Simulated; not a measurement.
# The gap of MoSe2 (P6_3/mmc): a ladder of methods and an error budget, part 3 of 3

Aim: a best estimate of the quasiparticle gap of MoSe2 (P6_3/mmc), with each correction and its cost laid out.

Density functionals, hybrids, G0W0, plane waves, PAW. Known limits of the many-body steps: not at the basis limit; no spin-orbit coupling; coarse k mesh.

So far. Step 10 (G0W0@HSE06, 6×6×2 mesh, 956 empty bands, screening to …): Against the run with 6×6×2 mesh, 956 empty bands, screening to 230 eV on LDA, the gap moves by +0.22 eV, while the start moved by +0.56 eV. Step 11 (G0W0@LDA, 6×6×2 mesh, 956 empty bands, screening to 230 …): Against the run with 6×6×2 mesh, 956 empty bands, screening to 230 eV, the gap moves by +0.016 eV.

The database entry behind the starting cell has ideal inner coordinates that were not refined, so it need not match the best structure at ambient conditions.

In doubt: masses and optical values from hybrid runs of this build are listed as unsure (steps 10, 13), which bears on the screening that GW takes from such a start.

**12. G0W0@LDA, 6×6×2 mesh, 1417 empty bands, screening to 299 eV, hard PAW files**

Level of this step: G0W0 on LDA, plane waves, PAW.

Other atomic data (hard PAW) test the pseudisation: the cutoff goes from 420 to 580 eV, with the same valence electrons. Bands and screening cutoff change too, so the step is no clean test of the files.

File input.yaml:

```yaml
crystal:
  lattice:
    - [3.288, 0.0, 0.0]
    - [-1.644, 2.8474915276, 0.0]
    - [0.0, 0.0, 12.9]
  atoms:
    - { symbol: Mo, position: [0.3333333333, 0.6666666667, 0.25] }
    - { symbol: Mo, position: [0.6666666667, 0.3333333333, 0.75] }
    - { symbol: Se, position: [0.3333333333, 0.6666666667, 0.6224950393] }
    - { symbol: Se, position: [0.6666666667, 0.3333333333, 0.1224950393] }
    - { symbol: Se, position: [0.3333333333, 0.6666666667, 0.8775049607] }
    - { symbol: Se, position: [0.6666666667, 0.3333333333, 0.3775049607] }
kpoints:
  mp_grid: { grid: [6, 6, 2] }
hamiltonian:
  xc: lda
  pseudopotentials: { kind: paw, source: dft }
scf:
  occupations: { method: fixed }
gw:
  n_empty_bands: 1417
  ecut_chi: 299.0
  qp_bands: [v2, c2]
  qp_kpoints: band_edges
  screening: { model: contour_deformation }
```

The run is started by

```bash
$ dft run input.yaml --threads 3 --pin off --max-ram 92160MiB --backend cuda --events-out ev --progress --plain --runs-dir out --devices 1 --max-vram 13GiB  # rebuilt from the run's record
```

Numbers of over 12 decimals in the logs are rounded to 6 here.

The log of the run:

```text
GPUs: using 1 of 1 available (devices: 1).
[...]
GPU FFT provider: cuFFT
GPU libraries: cuBLAS 13.8.2, cuFFT 12.4.0, cuSOLVER 12.3.4
Crystal: 6 atoms, lattice volume = 120.777 Å³
Basis set: ecut = 580 eV, 3867 PW (Γ)
Bands: 56, of which v1, the nominal top of the filled ones, is band 46 counted from 1 (45 counted from 0)
Symmetry: 24 space group operations
[...]
k-points: 14 of 72
[...]
1    48     15.3170   -13.8231    -4.5314   -18.5181  0.7395    15.4812    15.4806  root
[...]
13    45     12.3667   -18.9023     0.0343   -18.7921  0.7299    12.2907    12.2908  root
    13    46     12.3667   -18.9023     0.0343   -18.7921  0.7299    12.2907    12.2908  root
    13    47     13.8943   -15.9142    -4.3644   -20.5491  0.7200    14.1662    14.1648  root
    13    48     13.8943   -15.9142    -4.3644   -20.5491  0.7200    14.1662    14.1648  root
[key lines of the parts left out:]
SCF converged after 9 iterations
Free energy (F): -31224.850698 eV
Fermi energy:    12.860354 eV
```

Run time: 4.6 min. Hardware: 1 × NVIDIA H100 80GB HBM3 (shared by 6 runs) with 3 threads of AMD EPYC 7R13 (Zen 3), shared host; peak memory 7.2 GiB; 8 min of CPU time.

Numbers from this step:

```yaml
bands_summed: 1463
rpa_eps_infinity_on_this_mesh_eigenvalues: 7.817, 16.40, 16.40
plane_waves_in_the_screening_matrix: 1417
g0w0_gap_on_the_mesh: 1.164 eV
k_of_the_valence_top: 0, 0, 0
k_of_the_conduction_bottom: 0.1667, 0.1667, 0
starting_gap_on_the_mesh: 0.8112 eV
least_direct_g0w0_gap_on_the_computed_points: 1.758 eV
```

Against the run with 6×6×2 mesh, 956 empty bands, screening to 230 eV, the gap moves by +0.016 eV.

**13. G0W0@PBE0, 6×6×2 mesh, 956 empty bands, screening to 230 eV**

This step: G0W0 on PBE0, plane waves, PAW.

Edit input.yaml of step 12 so:

```diff
@@ -15,4 +15,3 @@
 hamiltonian:
-  xc: lda
-  pseudopotentials: { kind: paw, source: dft }
+  xc: pbe0
 scf:
@@ -20,4 +19,4 @@
 gw:
-  n_empty_bands: 1417
-  ecut_chi: 299.0
+  n_empty_bands: 956
+  ecut_chi: 230.0
   qp_bands: [v2, c2]
```

The log of the run:

```text
GPUs: using 1 of 1 available (devices: 1).
[...]
GPU FFT provider: cuFFT
GPU libraries: cuBLAS 13.8.2, cuFFT 12.4.0, cuSOLVER 12.3.4
Crystal: 6 atoms, lattice volume = 120.777 Å³
Basis set: ecut = 420 eV, 2395 PW (Γ)
Bands: 56, of which v1, the nominal top of the filled ones, is band 46 counted from 1 (45 counted from 0)
Symmetry: 24 space group operations
[...]
k-points: 14 of 72
[...]
1    47     15.6469   -13.5517    -4.2020   -17.3441  0.7845    15.2393    15.2374  root
     1    48     15.6469   -13.5517    -4.2020   -17.3441  0.7845    15.2393    15.2374  root
[...]
13    45     11.3473   -18.7799     0.1314   -18.8875  0.7777    11.5860    11.5864  root
    13    46     11.3473   -18.7799     0.1314   -18.8875  0.7777    11.5860    11.5864  root
    13    47     13.9809   -15.7695    -3.9110   -19.4558  0.7698    13.7566    13.7561  root
    13    48     13.9809   -15.7695    -3.9110   -19.4558  0.7698    13.7566    13.7561  root
[key lines of the parts left out:]
Free energy (F): -31801.212985 eV
Fermi energy:    11.823128 eV
```

Wall time 3.4 min (1 × NVIDIA H100 80GB HBM3 (shared by 6 runs) with 3 threads); peak memory 4.1 GiB.

Numbers from this step:

```yaml
bands_summed: 1002
rpa_eps_infinity_on_this_mesh_eigenvalues: 5.468, 10.89, 10.89
plane_waves_in_the_screening_matrix: 925
g0w0_gap_on_the_mesh: 1.492 eV
k_of_the_valence_top: 0, 0, 0
k_of_the_conduction_bottom: 0.1667, 0.1667, 0
starting_gap_on_the_mesh: 2.028 eV
least_direct_g0w0_gap_on_the_computed_points: 2.050 eV
```

Against the run with 6×6×2 mesh, 956 empty bands, screening to 230 eV on HSE06, the gap moves by +0.13 eV, while the start moved by +0.66 eV.

**14. The ladder**

Times are wall times on 1 × NVIDIA H100 80GB HBM3 (shared by 6 runs) with 3 threads of AMD EPYC 7R13 (Zen 3), shared host, good to a factor of about two. G0W0 rows are gaps on the mesh, lowered by the amount that the mesh misses the start's edges, a rough step that assumes the same correction there.

| level | gap (eV) | least direct gap (eV) | time |
| --- | --- | --- | --- |
| LDA | 0.81 | 1.41 | 9.2 s |
| LDA+SOC | 0.79 | 1.36 | 7.5 s |
| HSE06 | 1.35 | 1.85 | 25 s |
| PBE0 | 2.01 | 2.51 | 27 s |
| G0W0@LDA (157 empty bands) | 1.04 | - | 14 s |
| G0W0@LDA (444 empty bands) | 1.11 | - | 35 s |
| G0W0@LDA (956 empty bands) | 1.14 | - | 97 s |
| G0W0@HSE06 (956 empty bands) | 1.35 | - | 5.6 min |
| G0W0@LDA (956 empty bands, plasmon pole) | 1.16 | - | 2.2 min |
| G0W0@LDA (1417 empty bands, hard PAW) | 1.16 | - | 4.6 min |
| G0W0@PBE0 (956 empty bands) | 1.47 | - | 3.4 min |

**15. Adding up the best estimate**

| term | eV | running total (eV) |
| --- | --- | --- |
| G0W0 on the mesh, top rung | 1.149 | 1.149 |
| to the limit, by a line in one over the bands through the two top rungs | +0.029 | 1.178 |
| band edges off the mesh | −0.005 | 1.173 |
| spin-orbit change, from LDA | −0.011 | 1.161 |

Changes that are not added in, each against a run with equal bands and cutoff:

| change | eV |
| --- | --- |
| start HSE06 | +0.22 |
| plasmon pole in place of full frequency | +0.02 |
| start PBE0 | +0.34 |

**16. Summary of results**

| Property | Result |
| --- | --- |
| LDA gap | 0.81 eV, indirect |
| HSE06 | 1.35 eV |
| PBE0 | 2.01 eV |
| G0W0, top rung on the mesh | 1.15 eV |
| best estimate, G0W0@LDA with spin-orbit change | 1.16 eV |
| GW settings of the top rung | 6×6×2 mesh, 956 empty bands, screening to 230 eV |
| known limits | one-shot GW, static lattice; one k mesh, untested; coarse k mesh |

What this shows: The best estimate for G0W0@LDA is 1.16 eV, indirect by LDA+SOC, against 0.79 eV at the start (both with spin-orbit coupling). The pair of rungs below gives a limit −0.01 eV away. On hard PAW files with 1463 bands the gap on the mesh is 1.16 eV, against a limit of 1.18 eV on default PAW files; that run is itself short of its own limit, so the pair doesn't isolate the files. Of the changes left open the largest, +0.34 eV, comes from starting at PBE0. Among the functionals HSE06 comes nearest: +0.18 eV from the estimate without its spin-orbit term (1.17 eV). The RPA ε∞ on the GW mesh averages 13.6 against 13.8 from perturbation theory, which takes a denser mesh of its own and holds the xc response as well. All runs took 20 min, 89 % of it in G0W0. The 6×6×2 mesh is coarse for this cell (its supercell is 20 Å along the shortest edge). The RPA ε∞ on it, from the LDA start, is 7.82 and 16.44; such meshes misread the long-range screening, most where the gap is narrow.

[Paths, hosts, dates, memory and timing lines, banners, echoed tables and standing remarks are left out of the program output.]

[Logs are printed without paths, hosts, clocks, repeated set-up lines and the standing remarks that a program may print on its own settings, such as how far it seeks lower states.]

[Runs of the session that timed out or met a known fault of the program may be left out.]

[Cells called generated may have been cut or substituted from an entry of the Crystallography Open Database or the Materials Project.]

[Hosts, paths, dates, database ids (printed as entryN), source tags and the programs' standing remarks are cut or masked in the printed files.]
